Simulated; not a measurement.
# GdZn: exchange against strain, a fit and a prediction

One exchange coupling of GdZn was computed for several values of isotropic strain. Fit a simple law to all rows but one, and predict the row left out.

Main program and level: unnamed code; PBEsol with U = 6 eV on Gd f; plane-wave spin-polarised DFT, collinear, default PAW files, exchange couplings from one run's states.

The database entry behind the starting cell differs from later determinations by our own check (about 0.4 % long), so it need not match the best structure at ambient conditions.

## 1. Set-up

Symmetry: Pm-3m, No. 221, cubic system. Conventional cell: a = 3.618 Å, b = 3.618 Å, c = 3.618 Å, α = 90.00°, β = 90.00°, γ = 90.00°. Nearest to Gd lie 8 Zn at 3.13 Å. Nearest to Zn lie 8 Gd at 3.13 Å. Farther neighbours are not listed.

## 2. The reference run

The input, input.yaml:

```yaml
crystal:
  lattice:
    - [3.618, 0.0, 0.0]
    - [0.0, 3.618, 0.0]
    - [0.0, 0.0, 3.618]
  atoms:
    - { symbol: Gd, position: [0.0, 0.0, 0.0], spin: 7.3 }
    - { symbol: Zn, position: [0.5, 0.5, 0.5] }
magnetization:
  spin_polarized: true
kpoints:
  mp_grid: { grid: [12, 12, 12] }
  band_path:
    path:
      - [0.0, 0.0, 0.0]
      - [0.0, 0.5, 0.0]
      - [0.5, 0.5, 0.0]
      - [0.0, 0.0, 0.0]
      - [0.5, 0.5, 0.5]
      - [0.0, 0.5, 0.0]
      - [0.5, 0.5, 0.5]
    npoints: 11
hamiltonian:
  xc: pbesol
  hubbard:
    sites: [{ species: Gd, l: f, u_eff: 6.0 }]
    projectors: ortho-atomic
scf:
  occupations: { method: fermi_dirac, width: 0.1 }
  lower_state_search: "off"
output:
  write_bands: true
  eigenstates:
    nscf_kmesh: { grid: [12, 12, 12] }
    top_band: c45
    exchange_couplings: { magnetic: [{ species: Gd }] }
checkpoint:
  read: ground.run
```

The run is started by

```console
> dft run input.yaml --threads 4 --pin off --max-ram 8192MiB --backend cpu --events-out ev --progress --plain --runs-dir out
```

Numbers of over 12 decimals in the logs are rounded to 6 here.

Log:

```text
[...]
k-point 0 ↑: bands = [... 11 lower, 4.7070, 4.7682, 4.7682, 4.9614, 4.9614, 4.9614, 11.2247, 11.2247, ... 4 higher]
  k-point 1 ↑: bands = [... 11 lower, 4.7766, 4.7801, 4.8154, 4.9616, 4.9616, 4.9655, 11.2382, 11.2490, ... 4 higher]
  k-point 2 ↑: bands = [... 11 lower, 4.7991, 4.8156, 4.9623, 4.9623, 4.9768, 5.1288, 11.1661, 11.3175, ... 4 higher]
  k-point 83 ↓: bands = [... 11 lower, 10.1637, 11.0707, 14.8253, 14.8253, 14.8253, 14.9178, 14.9178, 14.9178, ... 4 higher]
Occupation matrices written to <dir>
[key lines of the parts left out:]
SCF converged after 2 iterations
Magnetization: 7.6746 μB (18.8373 up, 11.1627 down)
Free energy (F): -12509.395531 eV
Fermi energy:    11.826370 eV
```

Elapsed: 2.2 min, on 4 threads of Arm Neoverse V1, shared host; peak memory 1.9 GiB; 8.4 min of CPU time.

The state is ferromagnetic, the couplings are taken by the formula for constrained moments, and E = −Σ J_ij e_i·e_j over ordered pairs of unit vectors. The series follows the Gd–Gd pairs at 3.62 Å that are the strongest in this run. The other runs scale the cell and the atoms with it by 1 + ε, without relaxing, and converge the same order anew.

## 3. The series

| strain ε (%) | J (meV) | mean-field temperature (K) | largest moment (μB) | cheapest rotation on the mesh | gap |
| --- | --- | --- | --- | --- | --- |
| -4 | 3.353 | 209 | 7.25 | not negative | none |
| -2 | ? | ? | ? | ? | ? |
| 0 | 2.879 | 194 | 7.28 | not negative | none |
| +2 | 2.689 | 182 | 7.29 | not negative | none |
| +4 | 2.54 | 168 | 7.31 | not negative | none |

The cheapest rotation is the lowest energy of a small turn of the moments; a negative one marks a state that is not the lowest by its couplings. Wanted: J at strain ε = -2 %.

## 4. The fit

J is a net of several terms, and no law is assured; as a first guess try a power of the distance, |J| ∝ d^(−n), a straight line of ln|J| against ln(1 + ε): ln|J| = a + b ln(1 + ε), with n = −b.

| x = ln(1 + ε) | y = ln\|J\| | x − x̄ | y − ȳ | fit |
| --- | --- | --- | --- | --- |
| -0.04082 | 1.210 | -0.0454 | 0.163 | 1.206 |
| 0 | 1.057 | -0.00455 | 0.0103 | 1.063 |
| 0.01980 | 0.9892 | 0.0153 | -0.0580 | 0.9938 |
| 0.03922 | 0.9322 | 0.0347 | -0.115 | 0.9258 |

With x̄ = 0.004550 and ȳ = 1.047, least squares gives b = Σ(x − x̄)(y − ȳ)/Σ(x − x̄)² = -3.500 and a = ȳ − b x̄ = 1.063. At x = -0.02020 the line gives y = 1.134, so J = 3.11 meV.

## 5. Results

| Item | Value |
| --- | --- |
| J predicted by the fit | 3.11 meV |
| J of the withheld run | 3.09 meV |
| mean-field temperature of the withheld run | 202 K |
| largest moment of the withheld run | 7.27 μB |
| its cheapest rotation and gap | not negative, none |

The fit predicts 3.11 meV, and the withheld run gave 3.09 meV: a miss of under 1 %. The line holds the rows used within 1 % of J. The mean exponent is n = 3.5; between neighbouring rows it runs from 2.9 to 3.7.

**Limits.** Computed site moments are counted inside spheres whose size follows the cell. Atoms were strained with the cell and not relaxed. Couplings of f moments are uncertain: rigid ones can be several times the constrained ones, and both can miss. Temperatures are mean-field values for classical spins, which lie above the model's own transition. Against total energies, these couplings put the other orders at 15 meV («antiferro q=(0,0,1/2) +−», self-consistent 27), 26 meV («antiferro q=(0,1/2,1/2) +−», self-consistent 43) and 44 meV («antiferro q=(1/2,1/2,1/2) +−», self-consistent 63) a magnetic atom above «ferro +» (free energies at a smearing of 0.1 eV; pairs out to 11.4 Å, the last 1 Å of which moves the sums by up to 0.69 meV; q in fractions of the reciprocal vectors of the smallest cell). The cell is a database entry; whether it is the phase that this substance takes at low temperature was not checked, so the results belong to this structure alone. Left out of this account: 1 Monte Carlo run that failed a check (kept pairs that miss the full mean field or do not join the spins in all directions, a cold end out of equilibrium, or a doubtful anisotropy). The program's own search for lower states was off in the run that this rests on. The 4f shell is half filled, so it carries no orbital moment to first order.

[Logs and program files are shortened in this print: banners, set-up blocks, solver, clock and traceback lines can be left out without a mark of their own.]

[Logs are printed without paths, hosts, clocks, repeated set-up lines and the standing remarks that a program may print on its own settings, such as how far it seeks lower states.]

[Hosts, paths, dates, database ids (printed as entryN), source tags and the programs' standing remarks are cut or masked in the printed files.]

[Where a cell is said to come from a database of computed structures, the database is the Materials Project.]
